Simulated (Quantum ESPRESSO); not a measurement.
# Carriers in CaS (Oldhamite), part 2 of 5

Aim: where do the bands of CaS (Oldhamite) have their extrema, how heavy are electrons and holes, and what Seebeck coefficient follows?

Quantum ESPRESSO 7.5; DFT PBE, scalar-relativistic, plane waves, GBRV ultrasoft pseudopotentials.

So far, gap on the ground-state mesh (eV): step 2 (a first look on a coarse mesh) 2.35.

The database entry behind the starting cell differs from later determinations by our own check (0.1 to 0.3 % short, probably kX units), so it need not match the best structure at ambient conditions.

## (3) Ground state

The self-consistent density of the unstrained cell, on which its band runs build.

scf.in reads:

```
&CONTROL
  calculation = 'scf'
  prefix      = 'x'
  outdir      = './tmp'
  pseudo_dir  = './pseudo'
  tprnfor     = .true.
  tstress     = .true.
/
&SYSTEM
  ibrav       = 0
  nat         = 2
  ntyp        = 2
  ecutwfc     = 40.0
  ecutrho     = 240.0
  occupations = 'fixed'
  nbnd        = 10
/
&ELECTRONS
  conv_thr         = 1.0d-12
  mixing_beta      = 0.7
  electron_maxstep = 100
/
ATOMIC_SPECIES
 Ca     40.0780  Ca.upf
 S      32.0600  S.upf
CELL_PARAMETERS angstrom
     0.000000000    2.843000000    2.843000000
     2.843000000    0.000000000    2.843000000
     2.843000000    2.843000000    0.000000000
ATOMIC_POSITIONS crystal
 Ca     0.000000000   0.000000000   0.000000000
 S      0.500000000   0.500000000   0.500000000
K_POINTS automatic
 8 8 8 0 0 0
```

On the command line:

```console
OMP_NUM_THREADS=1 mpirun -n 4 pw.x -nk 4 -in scf.in > scf.out
```

Output:

```text
[banner, memory and clock lines left out]
Program PWSCF v.7.5

     Message from routine setup:
     using ibrav=0 with symmetry is DISCOURAGED, use correct ibrav instead

     G-vector sticks info

     bravais-lattice index     =            0
     lattice parameter (alat)  =       7.5979  a.u.
     unit-cell volume          =     310.1396 (a.u.)^3
     number of atoms/cell      =            2
     number of atomic types    =            2
     number of electrons       =        16.00
     number of Kohn-Sham states=           10
     kinetic-energy cutoff     =      40.0000  Ry
     charge density cutoff     =     240.0000  Ry
     scf convergence threshold =      1.0E-12
     mixing beta               =       0.7000
     number of iterations used =            8  plain     mixing
     Exchange-correlation=  SLA  PW   PBX  PBC
                           (   1   4   3   4   0   0   0)

     celldm(1)=   7.597850  celldm(2)=   0.000000  celldm(3)=   0.000000
     celldm(4)=   0.000000  celldm(5)=   0.000000  celldm(6)=   0.000000

     crystal axes: (cart. coord. in units of alat)
               a(1) = (   0.000000   0.707107   0.707107 )
               a(2) = (   0.707107   0.000000   0.707107 )
               a(3) = (   0.707107   0.707107   0.000000 )

     reciprocal axes: (cart. coord. in units 2 pi/alat)
               b(1) = ( -0.707107  0.707107  0.707107 )
               b(2) = (  0.707107 -0.707107  0.707107 )
               b(3) = (  0.707107  0.707107 -0.707107 )

     PseudoPot. # 1 for Ca read from file:
     ./pseudo/Ca.upf
     Pseudo is Ultrasoft + core correction, Zval = 10.0
     Using radial grid of  845 points,  6 beta functions with:
                l(1) =   0
                l(2) =   0
                l(3) =   1
                l(4) =   1
                l(5) =   2
                l(6) =   2
     Q(r) pseudized with  8 coefficients,  rinner =    1.500   1.500   1.500
                                                       1.500   1.500

     PseudoPot. # 2 for S  read from file:
     ./pseudo/S.upf
     Pseudo is Ultrasoft + core correction, Zval =  6.0
     Using radial grid of  907 points,  6 beta functions with:
                l(1) =   0
                l(2) =   0
                l(3) =   1
                l(4) =   1
                l(5) =   2
                l(6) =   2
     Q(r) pseudized with  8 coefficients,  rinner =    1.300   1.300   1.300
                                                       1.300   1.300

     atomic species   valence    mass     pseudopotential
     Ca               10.00    40.07800     Ca( 1.00)
     S                 6.00    32.06000     S ( 1.00)

     48 Sym. Ops., with inversion, found

   Cartesian axes

     site n.     atom                  positions (alat units)
         1        Ca     tau(   1) = (   0.0000000   0.0000000   0.0000000  )
         2        S      tau(   2) = (   0.7071068   0.7071068   0.7071068  )

     number of k points=    29
                       cart. coord. in units 2pi/alat
        k(    1) = (   0.0000000   0.0000000   0.0000000), wk =   0.0039062
        k(    2) = (   0.0883883   0.0883883  -0.0883883), wk =   0.0312500
        k(    3) = (   0.1767767   0.1767767  -0.1767767), wk =   0.0312500
        k(    4) = (   0.2651650   0.2651650  -0.2651650), wk =   0.0312500
        k(    5) = (  -0.3535534  -0.3535534   0.3535534), wk =   0.0156250
        k(    6) = (   0.1767767   0.0000000   0.0000000), wk =   0.0234375
        k(    7) = (   0.2651650   0.0883883  -0.0883883), wk =   0.0937500
        k(    8) = (   0.3535534   0.1767767  -0.1767767), wk =   0.0937500
        k(    9) = (  -0.2651650  -0.4419417   0.4419417), wk =   0.0937500
        k(   10) = (  -0.1767767  -0.3535534   0.3535534), wk =   0.0937500
        k(   11) = (  -0.0883883  -0.2651650   0.2651650), wk =   0.0937500
        k(   12) = (   0.0000000  -0.1767767   0.1767767), wk =   0.0468750
        k(   13) = (   0.3535534   0.0000000   0.0000000), wk =   0.0234375
        k(   14) = (   0.4419417   0.0883883  -0.0883883), wk =   0.0937500
        k(   15) = (  -0.1767767  -0.5303301   0.5303301), wk =   0.0937500
        k(   16) = (  -0.0883883  -0.4419417   0.4419417), wk =   0.0937500
[...]
k(   22) = (   0.3535534   0.1767767   0.0000000), wk =   0.0937500
        k(   23) = (  -0.2651650  -0.4419417   0.6187184), wk =   0.1875000
        k(   24) = (  -0.1767767  -0.3535534   0.5303301), wk =   0.0937500
        k(   25) = (  -0.1767767  -0.5303301   0.7071068), wk =   0.0937500
        k(   26) = (  -0.0883883  -0.4419417   0.6187184), wk =   0.1875000
        k(   27) = (   0.0000000  -0.3535534   0.5303301), wk =   0.0937500
        k(   28) = (  -0.7071068   0.1767767  -0.0000000), wk =   0.0468750
        k(   29) = (  -0.7071068   0.3535534   0.0000000), wk =   0.0234375

     Dense  grid:    19579 G-vectors     FFT dimensions: (  40,  40,  40)

     Smooth grid:    10657 G-vectors     FFT dimensions: (  32,  32,  32)

     Check: negative core charge=   -0.000001

     Initial potential from superposition of free atoms

     starting charge      15.9945, renormalised to      16.0000
     Starting wfcs are   14 randomized atomic wfcs

     per-process dynamical memory:    32.6 Mb

     Self-consistent Calculation

     iteration #  1     ecut=    40.00 Ry     beta= 0.70
     Davidson diagonalization with overlap
     ethr =  1.00E-02,  avg # of iterations =  2.3

     Threshold (ethr) on eigenvalues was too large:
     Diagonalizing with lowered threshold

     Davidson diagonalization with overlap
     ethr =  5.00E-04,  avg # of iterations =  1.5

     total energy              =     -99.31728198 Ry
     estimated scf accuracy    <       0.07545024 Ry

     iteration #  2     ecut=    40.00 Ry     beta= 0.70
     Davidson diagonalization with overlap
     ethr =  4.72E-04,  avg # of iterations =  2.9

     total energy              =     -99.33639377 Ry
     estimated scf accuracy    <       0.02562968 Ry

     iteration #  3     ecut=    40.00 Ry     beta= 0.70
     Davidson diagonalization with overlap
     ethr =  1.60E-04,  avg # of iterations =  2.2

     total energy              =     -99.34161558 Ry
     estimated scf accuracy    <       0.00048335 Ry

     iteration #  4     ecut=    40.00 Ry     beta= 0.70
     Davidson diagonalization with overlap
     ethr =  3.02E-06,  avg # of iterations =  9.1

     total energy              =     -99.34180638 Ry
     estimated scf accuracy    <       0.00034761 Ry

     iteration #  5     ecut=    40.00 Ry     beta= 0.70
     Davidson diagonalization with overlap
     ethr =  2.17E-06,  avg # of iterations =  3.0

     total energy              =     -99.34188327 Ry
     estimated scf accuracy    <       0.00000077 Ry

     iteration #  6     ecut=    40.00 Ry     beta= 0.70
     Davidson diagonalization with overlap
     ethr =  4.79E-09,  avg # of iterations =  5.7

     total energy              =     -99.34188590 Ry
     estimated scf accuracy    <       0.00000052 Ry

     iteration #  7     ecut=    40.00 Ry     beta= 0.70
     Davidson diagonalization with overlap
     ethr =  3.25E-09,  avg # of iterations =  3.8

     total energy              =     -99.34188591 Ry
     estimated scf accuracy    <       0.00000114 Ry

     iteration #  8     ecut=    40.00 Ry     beta= 0.70
     Davidson diagonalization with overlap
     ethr =  3.25E-09,  avg # of iterations =  2.8

     total energy              =     -99.34188615 Ry
     estimated scf accuracy    <          5.0E-10 Ry

     iteration #  9     ecut=    40.00 Ry     beta= 0.70
     Davidson diagonalization with overlap
     ethr =  3.11E-12,  avg # of iterations =  5.9

     total energy              =     -99.34188616 Ry
     estimated scf accuracy    <          6.2E-09 Ry

     iteration # 10     ecut=    40.00 Ry     beta= 0.70
     Davidson diagonalization with overlap
     ethr =  3.11E-12,  avg # of iterations =  3.7

     total energy              =     -99.34188616 Ry
     estimated scf accuracy    <          6.3E-10 Ry

     iteration # 11     ecut=    40.00 Ry     beta= 0.70
     Davidson diagonalization with overlap
     ethr =  3.11E-12,  avg # of iterations =  2.0

     total energy              =     -99.34188616 Ry
     estimated scf accuracy    <          1.1E-10 Ry

     iteration # 12     ecut=    40.00 Ry     beta= 0.70
     Davidson diagonalization with overlap
     ethr =  7.07E-13,  avg # of iterations =  2.6

     total energy              =     -99.34188616 Ry
     estimated scf accuracy    <          1.2E-11 Ry

     iteration # 13     ecut=    40.00 Ry     beta= 0.70
     Davidson diagonalization with overlap
     ethr =  1.00E-13,  avg # of iterations =  2.4

     total energy              =     -99.34188616 Ry
     estimated scf accuracy    <          3.4E-12 Ry

     iteration # 14     ecut=    40.00 Ry     beta= 0.70
     Davidson diagonalization with overlap
     ethr =  1.00E-13,  avg # of iterations =  1.0

     total energy              =     -99.34188616 Ry
     estimated scf accuracy    <          1.6E-12 Ry

     iteration # 15     ecut=    40.00 Ry     beta= 0.70
     Davidson diagonalization with overlap
     ethr =  1.00E-13,  avg # of iterations =  1.0

     End of self-consistent calculation

          k = 0.0000 0.0000 0.0000 (  1363 PWs)   bands (ev):

   -33.1253 -14.1007 -14.1007 -14.1007  -5.2568   6.0777   6.0777   6.0777
    10.2439  10.2610

          k = 0.0884 0.0884-0.0884 (  1327 PWs)   bands (ev):

   -33.1236 -14.1262 -14.1026 -14.1026  -5.1485   5.4169   5.8520   5.8520
    10.2422  10.4729

          k = 0.1768 0.1768-0.1768 (  1332 PWs)   bands (ev):

   -33.1195 -14.1868 -14.1073 -14.1073  -4.8735   4.2502   5.4076   5.4076
    10.3688  11.0538

          k = 0.2652 0.2652-0.2652 (  1329 PWs)   bands (ev):

   -33.1154 -14.2458 -14.1120 -14.1120  -4.5743   3.3256   5.0495   5.0495
    10.8021  11.8273

          k =-0.3536-0.3536 0.3536 (  1350 PWs)   bands (ev):

   -33.1137 -14.2699 -14.1139 -14.1139  -4.4412   2.9760   4.9179   4.9179
    11.3021  12.1568

          k = 0.1768 0.0000 0.0000 (  1323 PWs)   bands (ev):

   -33.1230 -14.1247 -14.1078 -14.1078  -5.1199   5.1810   5.8770   5.8770
     9.8824  10.6929

          k = 0.2652 0.0884-0.0884 (  1334 PWs)   bands (ev):

   -33.1197 -14.1682 -14.1149 -14.1117  -4.9201   4.4062   5.4745   5.5776
     9.8411  11.0970

          k = 0.3536 0.1768-0.1768 (  1327 PWs)   bands (ev):

   -33.1156 -14.2235 -14.1196 -14.1185  -4.6504   3.6278   5.0033   5.2046
    10.2261  11.8122

          k =-0.2652-0.4419 0.4419 (  1329 PWs)   bands (ev):

   -33.1131 -14.2563 -14.1264 -14.1192  -4.4698   3.1751   4.7819   4.9650
    10.9375  12.1329

          k =-0.1768-0.3536 0.3536 (  1323 PWs)   bands (ev):

   -33.1137 -14.2492 -14.1303 -14.1140  -4.5036   3.2607   4.8539   4.9485
    11.0577  11.8744

          k =-0.0884-0.2652 0.2652 (  1337 PWs)   bands (ev):

   -33.1170 -14.2069 -14.1269 -14.1069  -4.7274   3.8571   5.1608   5.1844
    10.5964  11.1423

          k = 0.0000-0.1768 0.1768 (  1321 PWs)   bands (ev):

   -33.1211 -14.1557 -14.1156 -14.1022  -4.9920   4.7153   5.5260   5.6344
    10.3867  10.6130

          k = 0.3536 0.0000 0.0000 (  1331 PWs)   bands (ev):

   -33.1176 -14.1742 -14.1252 -14.1252  -4.8440   4.1100   5.5437   5.5437
     9.1846  11.2914

          k = 0.4419 0.0884-0.0884 (  1317 PWs)   bands (ev):

   -33.1143 -14.2052 -14.1356 -14.1323  -4.6873   3.7951   5.1427   5.3277
     9.2452  11.9499

          k =-0.1768-0.5303 0.5303 (  1318 PWs)   bands (ev):

   -33.1119 -14.2272 -14.1526 -14.1319  -4.5371   3.6293   4.6084   5.0842
[...]
k =-0.0884-0.4419 0.4419 (  1324 PWs)   bands (ev):

   -33.1116 -14.2278 -14.1663 -14.1244  -4.4838   3.5644   4.4389   4.9490
[...]
k = 0.0000-0.3536 0.3536 (  1320 PWs)   bands (ev):

[...]
k = 0.5303-0.0000 0.0000 (  1323 PWs)   bands (ev):

[...]
k =-0.0884-0.6187 0.6187 (  1321 PWs)   bands (ev):

[...]
k = 0.0000-0.5303 0.5303 (  1306 PWs)   bands (ev):

[...]
k =-0.7071 0.0000 0.0000 (  1298 PWs)   bands (ev):

[...]
k = 0.3536 0.1768 0.0000 (  1330 PWs)   bands (ev):

   -33.1165 -14.1963 -14.1343 -14.1150  -4.7418   3.9263   5.2253   5.2304
     9.8844  11.3916

          k =-0.2652-0.4419 0.6187 (  1324 PWs)   bands (ev):

   -33.1132 -14.2258 -14.1476 -14.1224  -4.5559   3.5726   4.7673   4.9973
    10.3943  11.9483

          k =-0.1768-0.3536 0.5303 (  1324 PWs)   bands (ev):

   -33.1118 -14.2386 -14.1508 -14.1271  -4.4764   3.4408   4.5775   4.9080
    11.0660  11.3896

          k =-0.1768-0.5303 0.7071 (  1330 PWs)   bands (ev):

   -33.1119 -14.2144 -14.1531 -14.1397  -4.5961   3.7629   4.9626   5.0079
     9.4105  11.8003

          k =-0.0884-0.4419 0.6187 (  1318 PWs)   bands (ev):

   -33.1105 -14.2104 -14.1740 -14.1436  -4.5192   3.9036   4.4205   4.8672
    10.1428  11.7842

          k = 0.0000-0.3536 0.5303 (  1330 PWs)   bands (ev):

   -33.1111 -14.2111 -14.1782 -14.1341  -4.5017   3.7888   4.3990   4.8496
    11.0318  11.1612

          k =-0.7071 0.1768-0.0000 (  1312 PWs)   bands (ev):

   -33.1100 -14.2138 -14.1609 -14.1550  -4.5713   3.9157   4.8711   4.8763
     9.2387  11.9118

          k =-0.7071 0.3536 0.0000 (  1316 PWs)   bands (ev):

   -33.1100 -14.1873 -14.1873 -14.1601  -4.5122   4.2908   4.2908   4.5243
    10.9090  10.9090

     highest occupied, lowest unoccupied level (ev):     6.0777    8.4324

!    total energy              =     -99.34188616 Ry
     estimated scf accuracy    <          5.3E-14 Ry

     The total energy is the sum of the following terms:
     one-electron contribution =     -27.57872244 Ry
     hartree contribution      =      18.91402177 Ry
     xc contribution           =     -20.47612455 Ry
     ewald contribution        =     -70.20106094 Ry

     convergence has been achieved in  15 iterations

     Forces acting on atoms (cartesian axes, Ry/au):

     atom    1 type  1   force =     0.00000000    0.00000000   -0.00000000
     atom    2 type  2   force =     0.00000000   -0.00000000   -0.00000000

     Total force =     0.000000     Total SCF correction =     0.000000

     Computing stress (Cartesian axis) and pressure

          total   stress  (Ry/bohr**3)                   (kbar)     P=        7.43
   0.00005053  -0.00000000  -0.00000000            7.43       -0.00       -0.00
  -0.00000000   0.00005053  -0.00000000           -0.00        7.43       -0.00
  -0.00000000  -0.00000000   0.00005053           -0.00       -0.00        7.43

     XML data file, charge density, pseudopotentials, collected wavefunctions
```

Run time: 3.9 s. Hardware: 4 MPI ranks of Arm Neoverse V2, shared host; peak memory 0.08 GiB.

This step gave:

| Quantity | Value |
| --- | --- |
| free energy | -1351.6152 eV |
| energy per atom | -675.8076 eV |
| pressure | 0.743 GPa |
| gap on the ground-state mesh | 2.355 eV |

At this level the gap is 2.35 eV on the k-mesh of the self-consistent run, which can miss the band edges.

(Continued in part 3 of 5.)

[Launcher and loader lines and one remark on files are left out of these logs.]

[Logs are printed without paths, hosts, clocks, repeated set-up lines and the standing remarks that a program may print on its own settings, such as how far it seeks lower states.]

[Hosts, paths, dates, database ids (printed as entryN), source tags and the programs' standing remarks are cut or masked in the printed files.]
